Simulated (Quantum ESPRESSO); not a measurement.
## Optical response of Li2O

Aim: the dielectric function of Li2O, and the optical constants that follow from it.

Method: DFT, PBE, plane waves with norm-conserving potentials (PseudoDojo), scalar-relativistic, independent-particle optical response without local fields and without the non-local commutator, in Quantum ESPRESSO 7.5.

This is a report of a sequence of runs, with most program output left out.

## 1. The structure

The structure is cubic, space group Fm-3m (No. 225). Conventional cell: a = 4.610 Å, b = 4.610 Å, c = 4.610 Å, α = 90.00°, β = 90.00°, γ = 90.00°. Nearest to O lie 8 Li at 2.00 Å. Nearest to Li lie 4 O at 2.00 Å. Farther neighbours and most contacts between anions are not listed.

## 2. Ground state

The self-consistent density comes first; it also tells whether there is a gap, which decides the occupations and the need for a Drude term.

This step: DFT, PBE, plane waves with norm-conserving potentials (PseudoDojo), scalar-relativistic, ground state (Quantum ESPRESSO 7.5).

scf.in reads:

```
&control
  calculation = 'scf'
  prefix = 'x'
  outdir = './tmp'
  pseudo_dir = './'
  verbosity = 'high'
/
&system
  ibrav = 0
  nat = 3
  ntyp = 2
  ecutwfc = 90
  occupations = 'smearing'
  smearing = 'fd'
  degauss = 0.003675
  nbnd = 10
/
&electrons
  conv_thr = 1e-09
  electron_maxstep = 100
/
ATOMIC_SPECIES
  O 1.0 O.upf
  Li 1.0 Li.upf
CELL_PARAMETERS angstrom
  0.000000000000 2.305000000000 2.305000000000
  2.305000000000 0.000000000000 2.305000000000
  2.305000000000 2.305000000000 0.000000000000
ATOMIC_POSITIONS crystal
  O 0.000000000000 0.000000000000 0.000000000000
  Li 0.750000000000 0.750000000000 0.750000000000
  Li 0.250000000000 0.250000000000 0.250000000000
K_POINTS automatic
  8 8 8 0 0 0
```

Launch:

```console
mpirun -n 4 pw.x -nk 4 -in scf.in
```

Elapsed: 3.8 s, on 4 MPI ranks of Arm Neoverse V1, shared host; peak memory 0.06 GiB; 15 s of CPU time.

Read-outs, printed or worked out from the files:

```
total energy           : -62.14 Ry
gap on the k-mesh      : 5.019 eV
direct gap on the mesh : 5.326 eV
```

There is a gap, 5.02 eV on this mesh (points off the mesh can give less), so no carriers' term is needed.

## 3. Ground state with the final occupations

With the gap or the metal settled, the ground state is repeated with the fitting occupations, and the later steps take its density.

Changes to scf.in since step 2:

```diff
@@ -12,6 +12,3 @@
   ecutwfc = 90
-  occupations = 'smearing'
-  smearing = 'fd'
-  degauss = 0.003675
-  nbnd = 10
+  occupations = 'fixed'
 /
```

Launch:

```console
mpirun -n 4 pw.x -nk 4 -in scf.in
```

The job ended after 4 s (4 MPI ranks; peak memory 0.06 GiB; 16 s of CPU time).

## 4. Bands on the whole mesh, 12×12×12

The response needs many more empty bands than the density does.

This step: DFT, PBE, plane waves with norm-conserving potentials (PseudoDojo), scalar-relativistic, bands at fixed density (Quantum ESPRESSO 7.5).

nscf.in, as its differences from scf.in of step 3:

```diff
@@ -1,3 +1,3 @@
 &control
-  calculation = 'scf'
+  calculation = 'nscf'
   prefix = 'x'
@@ -5,3 +5,2 @@
   pseudo_dir = './'
-  verbosity = 'high'
 /
@@ -13,2 +12,5 @@
   occupations = 'fixed'
+  nbnd = 19
+  nosym = .true.
+  noinv = .true.
 /
@@ -17,2 +19,3 @@
   electron_maxstep = 100
+  diago_full_acc = .true.
 /
@@ -30,2 +33,2 @@
 K_POINTS automatic
-  8 8 8 0 0 0
+  12 12 12 0 0 0
```

Launch:

```console
mpirun -n 4 pw.x -nk 4 -in nscf.in
```

It took 2.9 min on 4 MPI ranks; peak memory 0.05 GiB; 12 min of CPU time.

## 5. Dielectric function

The spectrum is a sum over vertical transitions between filled and empty bands at the fixed density, so many empty bands are needed.

This step: DFT, PBE, plane waves with norm-conserving potentials (PseudoDojo), scalar-relativistic, independent-particle optical response without local fields and without the non-local commutator (Quantum ESPRESSO 7.5).

epsilon.in reads:

```
&inputpp
  prefix = 'x'
  outdir = './tmp'
  calculation = 'eps'
/
&energy_grid
  smeartype = 'gauss'
  intersmear = 0.4
  wmin = 0.0
  wmax = 22
  nw = 500
/
```

Launch:

```console
mpirun -n 4 epsilon.x -nk 4 -in epsilon.in
```

The job ended after 1.7 s (4 MPI ranks; peak memory 0.04 GiB).

Numbers from this step:

| Item | Value |
| --- | --- |
| electronic dielectric constant ε∞, mean over x, y and z (by symmetry where fewer were run) | 3.513 |
| main peak of Im epsilon, first axis | 7.388 eV |

Values under the direct gap are tails of Lorentzian lines. Table of Im ε, any direction by photon energy; read off at these points:

| photon energy (eV) | Im ε, any direction |
| --- | --- |
| 0.00 | 0 |
| 0.50 | 0.00668 |
| 1.00 | 0.0137 |
| 1.50 | 0.0216 |
| 2.00 | 0.0308 |
| 2.50 | 0.0422 |
| 3.00 | 0.0573 |
| 3.50 | 0.0787 |
| 4.00 | 0.112 |
| 4.50 | 0.173 |
| 5.00 | 0.329 |
| 5.50 | 1.08 |
| 6.00 | 2.07 |
| 6.50 | 3.69 |
| 7.00 | 5.92 |
| 7.41 | 6.13 |
| 7.50 | 5.85 |
| 8.00 | 4.87 |
| 8.50 | 4.29 |
| 9.00 | 2.80 |
| 9.50 | 1.19 |
| 10.00 | 0.733 |
| 10.50 | 1.37 |
| 11.00 | 3.36 |
| 11.50 | 3.63 |
| 12.00 | 3.27 |
| 12.50 | 3.40 |
| 12.79 | 3.99 |
| 13.00 | 3.87 |
| 13.50 | 3.10 |
| 14.00 | 2.75 |
| 14.50 | 1.84 |
| 15.00 | 1.45 |
| 15.50 | 1.19 |
| 16.00 | 1.06 |
| 16.50 | 0.860 |
| 17.00 | 0.939 |
| 17.50 | 0.885 |
| 18.00 | 0.982 |
| 18.50 | 0.694 |
| 19.00 | 0.759 |
| 19.50 | 0.778 |
| 20.00 | 0.534 |
| 20.50 | 0.498 |
| 21.00 | 0.459 |
| 21.50 | 0.319 |
| 22.00 | 0.381 |

The Re ε, any direction by photon energy:

photon energy (eV), Re ε, any direction and a bar from the least value:
```
        0       3.51 ##################
        1       3.55 ##################
        2       3.65 ###################
        3       3.87 ####################
        4       4.27 #####################
        5       5.17 #########################
        6       6.31 ##############################
        7       4.32 ######################
        8       1.42 #########
        9      -0.45 #
       10       1.66 ##########
       11       2.96 ################
       12       1.26 #########
       13       0.38 #####
       14      -0.74 
       15      -0.66 
       16      -0.28 ##
       17       0.06 ###
       18       0.03 ###
       19       0.15 ####
       20       0.15 ####
       21       0.26 ####
       22       0.51 #####
```

The loss function −Im 1/ε at q → 0, any direction has structure finer than the step of the table below, so its rows give means over 1 eV, whole bins alone (the curve runs from 0 to 22 eV). Peaks (eV: height): 9.5: 0.790, 18.4: 1.41, 20.1: 1.78.

Values under the direct gap are tails of Lorentzian lines. Loss function −Im 1/ε at q → 0, any direction against energy loss; means over each step:

energy loss (eV), loss function −Im 1/ε at q → 0, any direction and a bar:
```
        1       0.00 
        2       0.00 
        3       0.00 
        4       0.01 
        5       0.01 
        6       0.05 #
        7       0.10 ##
        8       0.19 ###
        9       0.41 ########
       10       0.33 ######
       11       0.17 ###
       12       0.26 #####
       13       0.26 #####
       14       0.36 #######
       15       0.59 ###########
       16       0.91 #################
       17       1.08 ####################
       18       1.12 #####################
       19       1.24 #######################
       20       1.60 ##############################
       21       1.54 #############################
```

The reflectivity at normal incidence, any direction has structure finer than the step of the table below, so its rows give means over 1 eV, whole bins alone (the curve runs from 0 to 22 eV). Peaks (eV: height): 8.9: 28.7, 14.2: 33.4, 18.3: 17.7, 19.6: 16.1.

Table of reflectivity at normal incidence, any direction by photon energy; means over each step:

| photon energy (eV) | reflectivity at normal incidence, any direction (%) |
| --- | --- |
| 1 | 9.39 |
| 2 | 9.82 |
| 3 | 10.6 |
| 4 | 12.2 |
| 5 | 15.4 |
| 6 | 20.1 |
| 7 | 26.4 |
| 8 | 26.0 |
| 9 | 24.9 |
| 10 | 5.66 |
| 11 | 16.1 |
| 12 | 18.6 |
| 13 | 25.4 |
| 14 | 30.7 |
| 15 | 29.4 |
| 16 | 22.8 |
| 17 | 15.3 |
| 18 | 15.0 |
| 19 | 12.4 |
| 20 | 12.8 |
| 21 | 8.70 |

Refractive index n and extinction k against photon energy:

| photon energy (eV) | n | k |
| --- | --- | --- |
| 0.0 | 1.87 | 0 |
| 0.5 | 1.88 | 0.00178 |
| 1.0 | 1.88 | 0.00365 |
| 1.5 | 1.89 | 0.00569 |
| 2.0 | 1.91 | 0.00805 |
| 2.5 | 1.94 | 0.0109 |
| 3.0 | 1.97 | 0.0146 |
| 3.5 | 2.01 | 0.0196 |
| 4.0 | 2.07 | 0.0271 |
| 4.5 | 2.15 | 0.0402 |
| 5.0 | 2.27 | 0.0723 |
| 5.5 | 2.45 | 0.220 |
| 6.0 | 2.55 | 0.406 |
| 6.5 | 2.70 | 0.683 |
| 7.0 | 2.41 | 1.23 |
| 7.5 | 2.07 | 1.42 |
| 8.0 | 1.80 | 1.35 |
| 8.5 | 1.53 | 1.40 |
| 9.0 | 1.09 | 1.28 |
| 9.5 | 0.877 | 0.679 |
| 10.0 | 1.32 | 0.278 |
| 10.5 | 1.82 | 0.376 |
| 11.0 | 1.93 | 0.872 |
| 11.5 | 1.72 | 1.06 |
| 12.0 | 1.54 | 1.06 |
| 12.5 | 1.60 | 1.06 |
| 13.0 | 1.46 | 1.33 |
| 13.5 | 1.12 | 1.38 |
| 14.0 | 1.03 | 1.34 |
| 14.5 | 0.771 | 1.19 |
| 15.0 | 0.684 | 1.06 |
| 15.5 | 0.660 | 0.903 |
| 16.0 | 0.637 | 0.829 |
| 16.5 | 0.636 | 0.676 |
| 17.0 | 0.708 | 0.663 |
| 17.5 | 0.730 | 0.606 |
| 18.0 | 0.713 | 0.689 |
| 18.5 | 0.658 | 0.527 |
| 19.0 | 0.681 | 0.558 |
| 19.5 | 0.659 | 0.590 |
| 20.0 | 0.593 | 0.451 |
| 20.5 | 0.646 | 0.386 |
| 21.0 | 0.628 | 0.366 |
| 21.5 | 0.670 | 0.238 |
| 22.0 | 0.758 | 0.252 |

From ε follow the optical constants at some laser and lamp lines:

| wavelength (nm) | n | k | R (%) | 1/α |
| --- | --- | --- | --- | --- |
| 1550 | 1.88 | 0.003 | 9.3 | 43 µm |
| 1064 | 1.89 | 0.004 | 9.4 | 20 µm |
| 800 | 1.90 | 0.006 | 9.6 | 11 µm |
| 633 | 1.91 | 0.008 | 9.8 | 6.4 µm |
| 532 | 1.93 | 0.010 | 10.0 | 4.3 µm |
| 405 | 1.97 | 0.015 | 10.7 | 2.1 µm |
| 365 | 2.00 | 0.018 | 11.1 | 1.6 µm |

Below the direct gap, k and the depth come from the tails of the Lorentzian lines, not from transitions.

## 6. Summary of results

- electronic dielectric constant ε∞, mean over x, y and z (by symmetry where fewer were run) (independent particles): 3.51
- main peak of Im epsilon, first axis: 7.39 eV

At this level (PBE, independent particles) Li2O has ε∞ = 3.51 and n = 1.88 at 1550 nm, and Im ε peaks at 7.4 eV. Distinct maxima of Im ε, read by a parabola through the highest points, lie at 6.92 eV (6.0), 7.39 eV (6.1), 11.53 eV (3.6) and 12.78 eV (4.0). Excitons and phonon-assisted transitions are missing, and so are local fields; PBE gaps are as a rule too small, which pulls the onset down and ε∞ up. epsilon.x leaves out the commutator of the non-local potential, so its intensities are off, as a rule too high. The sum runs over mesh points, so small or evenly spaced maxima can still be ripples of the mesh.

[Machine, clock, banner and «Message from routine» lines are left out of the logs.]

[Logs are printed without paths, hosts, clocks, repeated set-up lines and the standing remarks that a program may print on its own settings, such as how far it seeks lower states.]

[Hosts, paths, dates, database ids (printed as entryN), source tags and the programs' standing remarks are cut or masked in the printed files.]
